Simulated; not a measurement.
# Optical spectrum of GaAs, level by level

Settings are changed, step by step, from a base run on GaAs.

Program: an electronic-structure code. Level of theory: DFT, PBE, plane-wave PAW, default files, scalar-relativistic, independent-particle optical response without local fields. Results are calculated unless marked as measured.

Report form: the programs' logs are mostly left out.

### 1. Set-up

The structure is cubic, space group F-43m (No. 216). The conventional cell has a = 5.654 Å, b = 5.654 Å, c = 5.654 Å, α = 90.00°, β = 90.00°, γ = 90.00°. As has 4 Ga at 2.45 Å nearest. Nearest to Ga lie 4 As at 2.45 Å. Farther neighbours are not listed.

Structure file:

```cif
data_structure
_symmetry_space_group_name_H-M 'P 1'
_symmetry_Int_Tables_number 1
_cell_length_a 3.9978
_cell_length_b 3.9978
_cell_length_c 3.9978
_cell_angle_alpha 60.000
_cell_angle_beta 60.000
_cell_angle_gamma 60.000
_cell_volume 45.18
loop_
_atom_site_label
_atom_site_type_symbol
_atom_site_fract_x
_atom_site_fract_y
_atom_site_fract_z
_atom_site_occupancy
As1 As 0.75000 0.75000 0.75000 1
Ga2 Ga 0.00000 0.00000 0.00000 1
```

### 2. Spectrum

The spectrum is a sum over vertical transitions between filled and empty bands at the fixed density, so many empty bands are needed.

input.yaml

```yaml
crystal:
  lattice:
    - [0.0, 2.82685, 2.82685]
    - [2.82685, 0.0, 2.82685]
    - [2.82685, 2.82685, 0.0]
  atoms:
    - { symbol: As, position: [0.75, 0.75, 0.75] }
    - { symbol: Ga, position: [0.0, 0.0, 0.0] }
kpoints:
  mp_grid: { grid: [7, 7, 7] }
scf:
  occupations: { method: fixed }
hamiltonian:
  xc: pbe
  pseudopotentials: { kind: paw }
output:
  optics:
    e_range: [0, 22]
    de: 0.05
    sigma: 0.15
    nscf_kmesh: { grid: [12, 12, 12] }
    bands: { spectra_wanted_up_to: 22 }
```

On the command line:

```bash
$ dft run input.yaml --threads 4 --pin off --max-ram 8192MiB --backend cpu --events-out ev --progress --plain --runs-dir out
```

Wall time 8.2 s (4 threads of Intel Xeon Platinum 8488C (Sapphire Rapids), shared host); peak memory 0.83 GiB.

Numbers from this step:

| Item | Value |
| --- | --- |
| electronic dielectric constant ε∞, mean over x, y and z (by symmetry where fewer were run) | 14.21 |
| absorption onset, first axis (α over 10⁴ cm⁻¹, or the direct gap if that lies higher) | 0.7018 eV |
| main peak of Im epsilon, first axis | 4.238 eV |
| centre of weight of the strongest loss peak in the window | 15.76 eV |
| photocurrent from vertical transitions in a film 500 nm thick on a perfect mirror (two passes), AM1.5G, no front reflection, all carriers collected | 58.73 mA/cm² |
| least direct gap on the mesh | 0.5148 eV |
| bands summed | 41 |
| spectra valid up to | 33.92 eV |
| program's estimate of the k-sum error in Im epsilon | 0.13 % |
| electrons in the f-sum | 10.69 |

The Im ε, any direction has structure finer than the step of the table below, so its rows give means over 1 eV, whole bins alone (the curve runs from 0 to 22 eV). Peaks (eV: height): 2.3: 16.4, 4.2: 34.4.

The Im ε, any direction by photon energy; means over each step:

| photon energy (eV) | Im ε, any direction |
| --- | --- |
| 1 | 1.53 |
| 2 | 8.69 |
| 3 | 11.7 |
| 4 | 22.7 |
| 5 | 12.3 |
| 6 | 8.33 |
| 7 | 3.96 |
| 8 | 2.42 |
| 9 | 1.95 |
| 10 | 1.23 |
| 11 | 0.869 |
| 12 | 0.560 |
| 13 | 0.443 |
| 14 | 0.355 |
| 15 | 0.273 |
| 16 | 0.243 |
| 17 | 0.250 |
| 18 | 0.199 |
| 19 | 0.229 |
| 20 | 0.214 |
| 21 | 0.172 |

### 3. Sum at the mesh points, 11×11×11

How good is the plain sum over mesh points?

input.yaml, as its differences from that of step 2:

```diff
@@ -20,3 +20,4 @@
     sigma: 0.15
-    nscf_kmesh: { grid: [12, 12, 12] }
+    nscf_kmesh: { grid: [11, 11, 11] }
+    kdotp_interpolation: "off"
     bands: { spectra_wanted_up_to: 22 }
```

It took 3.5 s on 4 threads; peak memory 0.5 GiB.

This step gave:

```
electronic dielectric constant ε∞, mean over x, y and z (by symmetry where fewer were run) : 20.03
centre of weight of the strongest loss peak in the window                                  : 15.75 eV
spectra valid up to                                                                        : 34.02 eV
electrons in the f-sum                                                                     : 10.76
```

The sum runs over mesh points 0.17 Å⁻¹ apart with no interpolation, so peaks are partly noise of the mesh and static values carry its error.

The Im ε has structure finer than the step of the table below, so its rows give means over 1 eV, whole bins alone (the curve runs from 0 to 22 eV). Peaks (eV: height): base run 2.3: 16.4, 4.2: 34.4; sum at the mesh points, 11×11×11 0.5: 17.1, 1.6: 8.34, 2.1: 26.9, 3.1: 13.8, 4.1: 40.1, 5.0: 25.9.

The runs together. Im ε against photon energy; means over each step:

| photon energy (eV) | base run | sum at the mesh points, 11×11×11 |
| --- | --- | --- |
| 1 | 1.53 | 3.27 |
| 2 | 8.69 | 10.2 |
| 3 | 11.7 | 11.1 |
| 4 | 22.7 | 21.8 |
| 5 | 12.3 | 14.2 |
| 6 | 8.33 | 7.14 |
| 7 | 3.96 | 4.53 |
| 8 | 2.42 | 2.29 |
| 9 | 1.95 | 2.04 |
| 10 | 1.23 | 1.11 |
| 11 | 0.869 | 0.917 |
| 12 | 0.560 | 0.575 |
| 13 | 0.443 | 0.437 |
| 14 | 0.355 | 0.350 |
| 15 | 0.273 | 0.278 |
| 16 | 0.243 | 0.248 |
| 17 | 0.250 | 0.243 |
| 18 | 0.199 | 0.200 |
| 19 | 0.229 | 0.221 |
| 20 | 0.214 | 0.227 |
| 21 | 0.172 | 0.173 |

ε∞ goes from 14.2 to 20.0, the least direct gap stays at 0.515 eV and the centre of weight of the strongest loss peak stays at 15.8 eV, in 43 % of the base run's time.

### 4. Norm-conserving files

The geometry of step 2 again, with the potentials and the cutoff changed.

Another family of potentials for the same physics.

This step: DFT, PBE, plane waves, norm-conserving files, scalar-relativistic, independent-particle optical response without local fields.

input.yaml, the sections that differ from step 3:

```yaml
hamiltonian:
  xc: pbe
  pseudopotentials: { kind: nc }
output:
  optics:
    e_range: [0, 22]
    de: 0.05
    sigma: 0.15
    nscf_kmesh: { grid: [12, 12, 12] }
    bands: { spectra_wanted_up_to: 22 }
# crystal, kpoints, scf: as in step 3
```

The cutoff isn't typed and follows the default for these files.

It took 18 s on 4 threads; peak memory 1.2 GiB; 71 s of CPU time.

This step gave:

| Property | Result |
| --- | --- |
| electronic dielectric constant ε∞, mean over x, y and z (by symmetry where fewer were run) | 14.22 |
| absorption onset, first axis (α over 10⁴ cm⁻¹, or the direct gap if that lies higher) | 0.7005 eV |
| main peak of Im epsilon, first axis | 4.239 eV |
| centre of weight of the strongest loss peak in the window | 15.06 eV |
| photocurrent from vertical transitions in a film 500 nm thick on a perfect mirror (two passes), AM1.5G, no front reflection, all carriers collected | 58.78 mA/cm² |
| least direct gap on the mesh | 0.5130 eV |
| bands summed | 42 |
| spectra valid up to | 33.96 eV |
| electrons in the f-sum | 12.58 |

The Im ε has structure finer than the step of the table below, so its rows give means over 1 eV, whole bins alone (the curve runs from 0 to 22 eV). Peaks (eV: height): base run 2.3: 16.4, 4.2: 34.4; norm-conserving files 2.3: 16.3, 4.2: 34.2.

The runs together. Im ε against photon energy; means over each step:

| photon energy (eV) | base run | norm-conserving files |
| --- | --- | --- |
| 1 | 1.53 | 1.53 |
| 2 | 8.69 | 8.68 |
| 3 | 11.7 | 11.6 |
| 4 | 22.7 | 22.6 |
| 5 | 12.3 | 12.2 |
| 6 | 8.33 | 8.28 |
| 7 | 3.96 | 3.93 |
| 8 | 2.42 | 2.40 |
| 9 | 1.95 | 1.92 |
| 10 | 1.23 | 1.20 |
| 11 | 0.869 | 0.850 |
| 12 | 0.560 | 0.546 |
| 13 | 0.443 | 0.433 |
| 14 | 0.355 | 0.348 |
| 15 | 0.273 | 0.264 |
| 16 | 0.243 | 0.237 |
| 17 | 0.250 | 0.282 |
| 18 | 0.199 | 0.230 |
| 19 | 0.229 | 0.303 |
| 20 | 0.214 | 0.289 |
| 21 | 0.172 | 0.236 |

ε∞ stays at 14.2, the least direct gap goes from 0.515 to 0.513 eV, the onset hardly moves (0.7018 to 0.7005 eV) and the main peak stays at 4.24 eV, at 2.2 times the base run's time.

### 5. All-electron LAPW

An all-electron basis checks the pseudopotential approximation; it sums at mesh points, without interpolation.

This step: DFT, PBE, all-electron LAPW, scalar-relativistic, independent-particle optical response without local fields.

input.yaml, as its differences from that of step 4:

```diff
@@ -14,3 +14,3 @@
   xc: pbe
-  pseudopotentials: { kind: nc }
+  pseudopotentials: { kind: all_electron, lapw: {} }
 output:
```

The job ended after 12 s (4 threads; peak memory 0.56 GiB).

This step gave:

- electronic dielectric constant ε∞, mean over x, y and z (by symmetry where fewer were run): 18.34
- centre of weight of the strongest loss peak in the window: 16.05 eV
- least direct gap on the mesh: 0.5202 eV
- bands summed: 60
- spectra valid up to: 41.00 eV
- electrons in the f-sum: 12.61

The sum runs over mesh points 0.16 Å⁻¹ apart with no interpolation, so peaks are partly noise of the mesh and static values carry its error.

The Im ε has structure finer than the step of the table below, so its rows give means over 1 eV, whole bins alone (the curve runs from 0 to 22 eV). Peaks (eV: height): base run 2.3: 16.4, 4.2: 34.4; all-electron LAPW 0.5: 12.8, 1.4: 6.78, 2.1: 22.0, 3.0: 13.6, 4.2: 30.8, 4.7: 24.0, 6.5: 8.96.

The runs together. Table of Im ε by photon energy; means over each step:

| photon energy (eV) | base run | all-electron LAPW |
| --- | --- | --- |
| 1 | 1.53 | 3.09 |
| 2 | 8.69 | 9.21 |
| 3 | 11.7 | 11.2 |
| 4 | 22.7 | 21.0 |
| 5 | 12.3 | 14.9 |
| 6 | 8.33 | 7.43 |
| 7 | 3.96 | 4.24 |
| 8 | 2.42 | 2.48 |
| 9 | 1.95 | 2.00 |
| 10 | 1.23 | 1.17 |
| 11 | 0.869 | 0.886 |
| 12 | 0.560 | 0.589 |
| 13 | 0.443 | 0.437 |
| 14 | 0.355 | 0.364 |
| 15 | 0.273 | 0.272 |
| 16 | 0.243 | 0.237 |
| 17 | 0.250 | 0.257 |
| 18 | 0.199 | 0.195 |
| 19 | 0.229 | 0.236 |
| 20 | 0.214 | 0.212 |
| 21 | 0.172 | 0.162 |

ε∞ goes from 14.2 to 18.3, the least direct gap goes from 0.515 to 0.520 eV and the centre of weight of the strongest loss peak goes from 15.8 to 16.0 eV, at 1.4 times the base run's time. This run lacks the estimate for the higher bands; the summed bands alone gave 14.2 in the other. Part of this change is the error of a sum at mesh points without interpolation, not the method.

### 6. Runs side by side

Times are for 4 threads of Intel Xeon Platinum 8488C (Sapphire Rapids), shared host. The series side by side:

| no. | run | electronic dielectric constant ε∞, mean over x, y and z (by symmetry where fewer were run) | centre of weight of the strongest loss peak in the window (eV) | least direct gap on the mesh (eV) | time | memory (GiB) |
| --- | --- | --- | --- | --- | --- | --- |
| 1 | spectrum | 14.21 | 15.76 | 0.5148 | 8.2 s | 0.83 |
| 2 | sum at the mesh points, 11×11×11 (k not converged) | 20.03 | 15.75 | 0.5148 | 3.5 s | 0.5 |
| 3 | norm-conserving files | 14.22 | 15.06 | 0.5130 | 18 s | 1.2 |
| 4 | all-electron LAPW (k not converged) | 18.34 | 16.05 | 0.5202 | 12 s | 0.56 |

### 7. Outcome

- electronic dielectric constant ε∞, mean over x, y and z (by symmetry where fewer were run) (independent particles): 14.2
- absorption onset, first axis (α over 10⁴ cm⁻¹, or the direct gap if that lies higher): 0.702 eV
- main peak of Im epsilon, first axis: 4.24 eV
- centre of weight of the strongest loss peak in the window, first axis: 15.8 eV
- photocurrent from vertical transitions in a film 500 nm thick on a perfect mirror (two passes), AM1.5G, no front reflection, all carriers collected: 58.7 mA/cm²

In words: ε∞ moves most in “sum at the mesh points, 11×11×11” (+41 %) and “all-electron LAPW” (+30 %, partly through the sum over k). It changes by under 1 % in “norm-conserving files”. The absorption coefficient passes 10⁴ cm⁻¹ at 0.70 eV, in the infrared, so it absorbs across the visible. Across the runs of step 6 the electronic dielectric constant ε∞, mean over x, y and z (by symmetry where fewer were run) runs from 14.2 (spectrum) to 20.0 (sum at the mesh points, 11×11×11 (k not converged)), while the wall time spans a factor of 5.2. Excitons and phonon-assisted transitions are missing, and so are local fields; PBE gaps are as a rule too small, which pulls the onset down and ε∞ up. In the base run ε includes the program's bounded estimate of what the bands above those summed add.

[Logs are printed without paths, hosts, clocks, repeated set-up lines and the standing remarks that a program may print on its own settings, such as how far it seeks lower states.]

[Hosts, paths, dates, database ids (printed as entryN), source tags and the programs' standing remarks are cut or masked in the printed files.]
